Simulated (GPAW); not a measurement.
**KBr: converging an optical spectrum**

Which mesh, basis and number of bands does the spectrum of KBr need?

Main program and level: GPAW 26.7.0; DFT, PBE, plane-wave PAW (GPAW data sets), scalar-relativistic, RPA, optical limit.

## Step 1: The starting structure

It takes space group Fm-3m (No. 225, cubic). The conventional cell has a = 6.600 Å, b = 6.600 Å, c = 6.600 Å, α = 90.00°, β = 90.00°, γ = 90.00°. Nearest to Br lie 6 K at 3.30 Å. Nearest to K lie 6 Br at 3.30 Å. Farther neighbours and most contacts between anions are not listed.

## Step 2: Ground state

First the ground state: is it a metal or has it a gap?

The input, gs.py:

```python
from ase import Atoms
from ase.dft.bandgap import bandgap
from gpaw import GPAW, PW, FermiDirac

atoms = Atoms(['Br', 'K'],
              cell=[[0.000000000000, 3.300000000000, 3.300000000000],
                    [3.300000000000, 0.000000000000, 3.300000000000],
                    [3.300000000000, 3.300000000000, 0.000000000000]],
              scaled_positions=[[0.500000000000, 0.500000000000, 0.500000000000],
                                [0.000000000000, 0.000000000000, 0.000000000000]],
              pbc=[True, True, True])
atoms.calc = GPAW(mode=PW(500), xc='PBE', kpts={'size': (6, 6, 6), 'gamma': True},
                  occupations=FermiDirac(0.05), maxiter=150, txt='gs.txt')
print('energy (eV)', atoms.get_potential_energy())
print('Fermi level (eV)', atoms.calc.get_fermi_level())
print('valence electrons', atoms.calc.get_number_of_electrons())
print('gap (eV)', bandgap(atoms.calc, output=None)[0])
print('direct gap (eV)', bandgap(atoms.calc, direct=True, output=None)[0])
atoms.calc.write('gs.gpw')
```

Command:

```
$ OMP_NUM_THREADS=1 python gs.py
```

Numbers of over 12 decimals in the logs are rounded to 6 here.

Output:

```text
__  _  _
 | _ |_)|_||  |
 |__||  | ||/\| - 26.7.0

Versions:
  Python: 3.12.14
  ASE:    3.29.0
  Numpy:  2.5.5
  Scipy:  1.18.1
  Libxc:  7.0.0

Input parameters:
  mode=PW(ecut=500.0),
  kpts=MonkhorstPack(size=(6, 6, 6), gamma=True),
  maxiter=150,
  occupations=Occupations(name='fermi-dirac', width=0.05, fixmagmom=False),
  xc=XC(name='PBE')

Diagonalizing LCAO Hamiltonian
Converting LCAO to pw mode

[...]
|          1 |       -12.477 |     2.000 |
|          2 |       -11.459 |     2.000 |
[...]
|          7 |        -0.198 |     2.000 |
|          8 |         4.243 |     0.000 |

Gap: 4.442 eV
Transition (v -> c):
  (s=0, k=0, n=7, [0.00, 0.00, 0.00]) -> (s=0, k=0, n=8, [0.00, 0.00, 0.00])
No difference between direct/indirect transitions

--- standard output ---
energy (eV) -6.373896
Fermi level (eV) 1.611151
valence electrons 16.0
gap (eV) 4.441543
direct gap (eV) 4.441543
[key lines of the parts left out:]
Converged in 9 steps
Free energy:      -6.373896
dipole moment: (-24.049954, -24.049954, -24.049954)  # |e|*Ang
```

It took 4.7 s on 1 thread of Arm Neoverse V2, shared host; peak memory 0.14 GiB.

There is a gap, 4.44 eV on this mesh (points off the mesh can give less), so no carriers' term is needed.

## Step 3: Bands for the response

The response needs many more empty bands than the density does.

The input, nscf.py:

```python
from ase.dft.bandgap import bandgap
from gpaw import GPAW, FermiDirac

calc = GPAW('gs.gpw').fixed_density(kpts={'size': (9, 9, 9), 'gamma': True}, nbands=70, convergence={'bands': 64},
                                    occupations=FermiDirac(0.001), txt='nscf.txt')
print('gap (eV)', bandgap(calc, output=None)[0])
print('direct gap (eV)', bandgap(calc, direct=True, output=None)[0])
print('top band over the Fermi level (eV)', min(calc.get_eigenvalues(kpt=k)[63] for k in range(len(calc.get_ibz_k_points()))) - calc.get_fermi_level())
calc.write('full.gpw', mode='all')
```

Command:

```
$ OMP_NUM_THREADS=1 python nscf.py
```

Output:

```text
Diagonalizing LCAO Hamiltonian
Converting LCAO to pw mode
convergence criteria:
- Maximum integral of absolute [eigenst]ate change: 4e-08 eV^2 / valence electron
maximum number of iterations: 150

SCF iterations
|iter     |      energy | eigst |  dens |
|iter:   1||             | +4.07 |       |
|iter:   2||             | +2.80 |       |
|iter:   3||             | +1.54 |       |
[...]
|iter:  17||             | -7.01 |       |
|iter:  18||             | -7.27 |       |
|iter:  19||             | -7.56c|       |
SCF steps: 19
  __  _  _
 | _ |_)|_||  |
 |__||  | ||/\| - 26.7.0

Versions:
  Python: 3.12.14
  ASE:    3.29.0
  Numpy:  2.5.5
  Scipy:  1.18.1
  Libxc:  7.0.0

Input parameters:
  mode=PW(ecut=500.0),
  convergence={'bands': 64},
  gpts=array([25, 25, 25]),
  kpts=MonkhorstPack(size=(9, 9, 9), gamma=True),
  maxiter=150,
  nbands=70,
  occupations=Occupations(name='fermi-dirac', width=0.001, fixmagmom=False),
  parallel={},
  xc=XC(name='PBE')

--- standard output ---
gap (eV) 4.441543
direct gap (eV) 4.441543
top band over the Fermi level (eV) 41.915873
```

Run time: 1.8 min. Hardware: 1 thread; peak memory 0.23 GiB.

## Step 4: Dielectric function, RPA

Transitions between filled and empty bands, summed over the zone, give the optical response, so mesh, band count and broadening shape it.

The induced potential is part of this response.

The input, df.py:

```python
from gpaw.response.df import DielectricFunction

df = DielectricFunction('full.gpw', frequencies={'type': 'nonlinear', 'domega0': 0.03, 'omega2': 8},
                        ecut=60,
                        eta=0.15,
                        nbands=64,
                        txt='df.txt')
for direction in ['x']:
    df.get_dielectric_function(xc='RPA', direction=direction, filename=f'df_{direction}.csv')
```

Command:

```
$ OMP_NUM_THREADS=1 python df.py
```

Output:

```text
Using integrator: PointIntegrator
NonLinearFrequencyDescriptor(from 0.000 to 75.033 eV, 513 points)
Nonperiodic BCs:  [False False False]
Using integrator: PointIntegrator
NonLinearFrequencyDescriptor(from 0.000 to 75.033 eV, 513 points)
Nonperiodic BCs:  [False False False]

Calculating chi0 body with:
    Ground state adapter containing:
    Number of spins: 1
    Number of kpoints: 729
    Number of irreducible kpoints: 35
    Number of completely occupied states: 8
    Number of partially occupied states: 8

    Linear response parametrization:
    q_c: [0.0, 0.0, 0.0]
[...]
Calculating chi0 optical extensions with:
    Ground state adapter containing:
    Number of spins: 1
    Number of kpoints: 729
    Number of irreducible kpoints: 35
    Number of completely occupied states: 8
    Number of partially occupied states: 8

    Linear response parametrization:
    Number of frequency points: 513
    Planewave cutoff: 60.0
    Number of bands: 64
    Number of planewaves: 65
    Broadening (eta): 0.15
Integrating chi0 head and wings.

Symmetries of q_c:
    Direct symmetries (Uq -> q): 48
    Indirect symmetries (TUq -> q): 0
In total 48 allowed symmetries.

35 groups of equivalent kpoints. 95.198903% reduction.

Integral kind: spectral function wings
```

Elapsed: 10 s, on 1 thread; peak memory 0.31 GiB.

Values under the direct gap are tails of Lorentzian lines. Table of Im ε, E ∥ x by photon energy; read off at these points:

photon energy (eV), Im ε, E ∥ x and a bar:
```
     0.00       0.00 
     0.50       0.00 
     1.00       0.01 
     1.50       0.01 
     2.00       0.01 
     2.50       0.02 
     3.00       0.03 
     3.50       0.04 
     4.00       0.07 #
     4.50       0.20 ##
     5.00       0.49 #####
     5.50       0.90 ##########
     5.56       0.94 ##########
     6.00       0.85 #########
     6.50       1.66 ##################
     6.93       2.74 ##############################
     7.00       2.72 ##############################
     7.50       2.61 #############################
     8.00       1.81 ####################
     8.50       1.31 ##############
     9.00       1.56 #################
     9.50       2.30 #########################
    10.00       2.55 ############################
    10.50       2.33 #########################
    11.00       1.80 ####################
    11.50       1.07 ############
    12.00       0.89 ##########
    12.50       0.90 ##########
    13.00       0.58 ######
    13.50       0.31 ###
    14.00       0.22 ##
    14.50       0.44 #####
```

The most distinct maxima of the Im ε, E ∥ x lie at 6.93 and 9.96 eV, the highest at 6.93 eV. 

## Step 5: K-mesh of the sum at mesh points

A plain sum over mesh points converges slowly, because sharp features of the joint density of states are sampled at few places.

df.py, as its differences from that of step 4:

```diff
@@ -5,3 +5,3 @@
                         eta=0.15,
-                        nbands=64,
+                        nbands=43,
                         txt='df.txt')
```

Each run of this series follows a band step on its own mesh, and only the first axis is run.

| k-mesh of the sum at mesh points | electronic dielectric constant ε∞, mean over x, y and z (by symmetry where fewer were run) | against the last (%) | curve against the last (%) | time | memory (GiB) |
| --- | --- | --- | --- | --- | --- |
| 4×4×4 | 2.367 | +0.34 | 24.2 | 22 s | 0.3 |
| 5×5×5 | 2.358 | -0.02 | 17.3 | 26 s | 0.3 |
| 6×6×6 | 2.357 | -0.08 | 12.1 | 38 s | 0.3 |
| 9×9×9 | 2.359 | +0.00 | 0.0 | 2 min | 0.31 |

The curve's departure is the area between Im ε of a run and of the last, over the area under the last, as far as both reach. Times are for 1 thread of Arm Neoverse V2, shared host, the bands' step included.

The Im ε has structure finer than the step of the table below, so its rows give means over 0.5 eV, whole bins alone (the curve runs from 0 to 15.0 eV). Peaks (eV: height): 4×4×4 4.42: 0.667, 6.07: 2.44, 7.04: 3.12, 8.03: 2.43, 9.48: 2.80, 10.52: 3.23; 6×6×6 5.27: 1.10, 6.44: 2.29, 7.21: 3.23, 10.03: 2.68, 10.52: 2.60, 12.50: 1.13; 9×9×9 6.93: 2.74, 9.96: 2.57.

The runs together. Im ε against photon energy; means over each step:

| photon energy (eV) | 4×4×4 | 6×6×6 | 9×9×9 |
| --- | --- | --- | --- |
| 0.5 | 0.00283 | 0.00273 | 0.00272 |
| 1.0 | 0.00585 | 0.00563 | 0.00562 |
| 1.5 | 0.00932 | 0.00893 | 0.00891 |
| 2.0 | 0.0136 | 0.0129 | 0.0129 |
| 2.5 | 0.0194 | 0.0182 | 0.0181 |
| 3.0 | 0.0284 | 0.0258 | 0.0256 |
| 3.5 | 0.0465 | 0.0389 | 0.0381 |
| 4.0 | 0.129 | 0.0785 | 0.0690 |
| 4.5 | 0.452 | 0.217 | 0.225 |
| 5.0 | 0.183 | 0.548 | 0.511 |
| 5.5 | 0.509 | 0.728 | 0.784 |
| 6.0 | 2.06 | 0.887 | 0.958 |
| 6.5 | 1.10 | 1.91 | 1.61 |
| 7.0 | 2.56 | 2.28 | 2.60 |
| 7.5 | 1.96 | 2.65 | 2.53 |
| 8.0 | 2.06 | 1.88 | 1.82 |
| 8.5 | 1.62 | 1.26 | 1.33 |
| 9.0 | 1.35 | 1.47 | 1.58 |
| 9.5 | 2.38 | 2.27 | 2.19 |
| 10.0 | 2.26 | 2.41 | 2.41 |
| 10.5 | 2.72 | 2.31 | 2.23 |
| 11.0 | 1.19 | 1.64 | 1.72 |
| 11.5 | 1.00 | 1.06 | 1.06 |
| 12.0 | 1.02 | 0.831 | 0.883 |
| 12.5 | 0.858 | 0.962 | 0.859 |
| 13.0 | 0.649 | 0.504 | 0.577 |
| 13.5 | 0.302 | 0.317 | 0.311 |
| 14.0 | 0.233 | 0.267 | 0.238 |
| 14.5 | 0.283 | 0.412 | 0.437 |

Even the cheapest run, 4×4×4, lies within 1 % of the last. The curve still moves by 12 % between the last two runs.

## Step 6: Number of bands

Each empty band adds transitions at higher energy and a little to the static response.

df.py, as its differences from that of step 5:

```diff
@@ -5,3 +5,3 @@
                         eta=0.15,
-                        nbands=43,
+                        nbands=12,
                         txt='df.txt')
```

The other runs of the series differ from it in this setting alone.

| number of bands | electronic dielectric constant ε∞, mean over x, y and z (by symmetry where fewer were run) | against the last (%) | time | memory (GiB) |
| --- | --- | --- | --- | --- |
| 12 bands | 2.088 | -11.47 | 1.9 min | 0.28 |
| 16 bands | 2.297 | -2.62 | 1.9 min | 0.28 |
| 25 bands | 2.35 | -0.38 | 1.9 min | 0.29 |
| 42 bands | 2.356 | -0.11 | 1.9 min | 0.3 |
| 64 bands | 2.359 | +0.00 | 2 min | 0.31 |

Times are for 1 thread of Arm Neoverse V2, shared host, the bands' step included.

The runs together. Im ε against photon energy; read off at these points:

| photon energy (eV) | 12 bands | 25 bands | 64 bands |
| --- | --- | --- | --- |
| 0.00 | 0 | 0 | 0 |
| 0.09 | 4.8e-4 | 4.8e-4 | 4.9e-4 |
| 0.18 | 9.7e-4 | 9.7e-4 | 9.8e-4 |
| 0.27 | 0.00146 | 0.00147 | 0.00148 |
| 0.34 | 0.00179 | 0.00181 | 0.00181 |
| 0.43 | 0.00230 | 0.00232 | 0.00233 |
| 0.52 | 0.00281 | 0.00284 | 0.00285 |
| 0.62 | 0.00334 | 0.00337 | 0.00338 |
| 0.72 | 0.00388 | 0.00391 | 0.00393 |
| 0.81 | 0.00444 | 0.00447 | 0.00449 |
| 0.91 | 0.00501 | 0.00505 | 0.00507 |
| 1.01 | 0.00560 | 0.00564 | 0.00567 |
| 1.08 | 0.00601 | 0.00605 | 0.00608 |
| 1.18 | 0.00664 | 0.00668 | 0.00671 |
| 1.28 | 0.00729 | 0.00734 | 0.00737 |
| 1.38 | 0.00798 | 0.00802 | 0.00806 |
| 1.49 | 0.00869 | 0.00874 | 0.00878 |
| 1.59 | 0.00945 | 0.00949 | 0.00954 |
| 1.70 | 0.0102 | 0.0103 | 0.0103 |
| 1.77 | 0.0108 | 0.0108 | 0.0109 |
| 1.88 | 0.0117 | 0.0117 | 0.0118 |
| 1.99 | 0.0126 | 0.0126 | 0.0127 |
| 2.10 | 0.0136 | 0.0136 | 0.0137 |
| 2.21 | 0.0147 | 0.0147 | 0.0148 |
| 2.32 | 0.0158 | 0.0159 | 0.0159 |
| 2.43 | 0.0171 | 0.0171 | 0.0172 |
| 2.51 | 0.0180 | 0.0180 | 0.0181 |
| 2.62 | 0.0194 | 0.0195 | 0.0196 |
| 2.74 | 0.0211 | 0.0211 | 0.0212 |
| 2.86 | 0.0229 | 0.0229 | 0.0230 |
| 2.98 | 0.0249 | 0.0249 | 0.0250 |
| 3.10 | 0.0272 | 0.0271 | 0.0272 |
| 3.22 | 0.0298 | 0.0297 | 0.0299 |
| 3.34 | 0.0328 | 0.0328 | 0.0329 |
| 3.43 | 0.0352 | 0.0351 | 0.0352 |
| 3.55 | 0.0393 | 0.0392 | 0.0393 |
| 3.68 | 0.0443 | 0.0442 | 0.0444 |
| 3.81 | 0.0508 | 0.0507 | 0.0509 |

From 25 bands on, the result stays within 1 % of the last run, at 96 % of its time.

## Step 7: Local-field cutoff

This series holds local fields. The dielectric matrix grows with this cutoff, and its cost grows faster.

The input, df.py:

```python
from gpaw.response.df import DielectricFunction

df = DielectricFunction('full.gpw', frequencies={'type': 'nonlinear', 'domega0': 0.03, 'omega2': 8},
                        ecut=10,
                        eta=0.15,
                        nbands=64,
                        txt='df.txt')
for direction in ['x']:
    df.get_dielectric_function(xc='RPA', direction=direction, filename=f'df_{direction}.csv')
```

The other runs of the series differ from it in this setting alone.

| local-field cutoff | electronic dielectric constant ε∞, mean over x, y and z (by symmetry where fewer were run) | against the last (%) | main peak (eV) | curve against the last (%) | time | memory (GiB) |
| --- | --- | --- | --- | --- | --- | --- |
| 10 eV | 2.826 | +20.33 | 6.90 | 52.6 | 2 min | 0.22 |
| 20 eV | 2.422 | +3.13 | 9.96 | 9.7 | 2 min | 0.22 |
| 40 eV | 2.36 | +0.50 | 6.95 | 2.3 | 2 min | 0.27 |
| 60 eV | 2.359 | +0.44 | 6.95 | 1.3 | 2 min | 0.31 |
| 100 eV | 2.349 | +0.03 | 7.28 | 0.1 | 2.1 min | 0.87 |
| 150 eV | 2.348 | +0.00 | 7.29 | 0.0 | 2.4 min | 2.4 |

Times are for 1 thread of Arm Neoverse V2, shared host, the bands' step included.

The runs together. Table of Im ε by photon energy; read off at these points:

| photon energy (eV) | 10 eV | 60 eV | 150 eV |
| --- | --- | --- | --- |
| 0.00 | 0 | 0 | 0 |
| 0.50 | 0.00387 | 0.00272 | 0.00268 |
| 1.00 | 0.00799 | 0.00561 | 0.00553 |
| 1.50 | 0.0126 | 0.00888 | 0.00875 |
| 2.00 | 0.0182 | 0.0128 | 0.0126 |
| 2.50 | 0.0255 | 0.0180 | 0.0177 |
| 3.00 | 0.0357 | 0.0254 | 0.0249 |
| 3.50 | 0.0521 | 0.0376 | 0.0368 |
| 4.00 | 0.0875 | 0.0653 | 0.0638 |
| 4.50 | 0.249 | 0.201 | 0.196 |
| 5.00 | 0.586 | 0.487 | 0.473 |
| 5.50 | 1.14 | 0.896 | 0.866 |
| 6.00 | 1.24 | 0.846 | 0.814 |
| 6.50 | 2.69 | 1.66 | 1.63 |
| 6.87 | 4.36 | 2.60 | 2.52 |
| 6.93 | 4.35 | 2.74 | 2.68 |
| 7.00 | 4.18 | 2.72 | 2.67 |
| 7.27 | 3.89 | 2.72 | 2.70 |
| 7.50 | 3.56 | 2.61 | 2.63 |
| 8.00 | 2.59 | 1.81 | 1.83 |
| 8.50 | 2.23 | 1.31 | 1.32 |
| 9.00 | 3.73 | 1.56 | 1.56 |
| 9.35 | 4.13 | 2.05 | 2.03 |
| 9.50 | 3.77 | 2.30 | 2.27 |
| 10.00 | 3.01 | 2.55 | 2.54 |
| 10.50 | 1.93 | 2.33 | 2.33 |
| 11.00 | 1.05 | 1.80 | 1.83 |
| 11.50 | 0.826 | 1.07 | 1.09 |
| 12.00 | 0.971 | 0.891 | 0.899 |
| 12.50 | 0.980 | 0.904 | 0.902 |
| 13.00 | 0.663 | 0.579 | 0.580 |
| 13.50 | 0.416 | 0.310 | 0.311 |
| 14.00 | 0.725 | 0.217 | 0.216 |
| 14.50 | 1.66 | 0.442 | 0.431 |

From 40 eV on, the result stays within 1 % of the last run, at 82 % of its time. The whole curve is within 5 % from 40 eV on. The first run holds no local fields at all, since the cutoff lies under the shortest reciprocal vector.

## Step 8: What came out

```
k-mesh of the sum at mesh points : 4×4×4 (2.367, 22 s)
number of bands                  : 25 bands (2.350, 1.9 min)
local-field cutoff               : 40 eV (2.36, 2 min)
```

Settings that hold the static response within 1 %: local-field cutoff: 40 eV; number of bands: 25 bands; k-mesh of the sum at mesh points: 4×4×4. The static response is most sensitive to the local-field cutoff, where the cheapest run is off by 20.3 %. For the whole curve within 5 %: local-field cutoff: 40 eV. Converging each setting alone doesn't prove that they hold together. Convergence concerns the numerics only. Excitons and phonon-assisted transitions are missing; PBE gaps are as a rule too small, which pulls the onset down and ε∞ up. The sum runs over mesh points, so small or evenly spaced maxima can still be ripples of the mesh.

[Machine, clock and banner lines and Python warnings are left out of the logs.]

[Logs are printed without paths, hosts, clocks, repeated set-up lines and the standing remarks that a program may print on its own settings, such as how far it seeks lower states.]

[Hosts, paths, dates, database ids (printed as entryN), source tags and the programs' standing remarks are cut or masked in the printed files.]
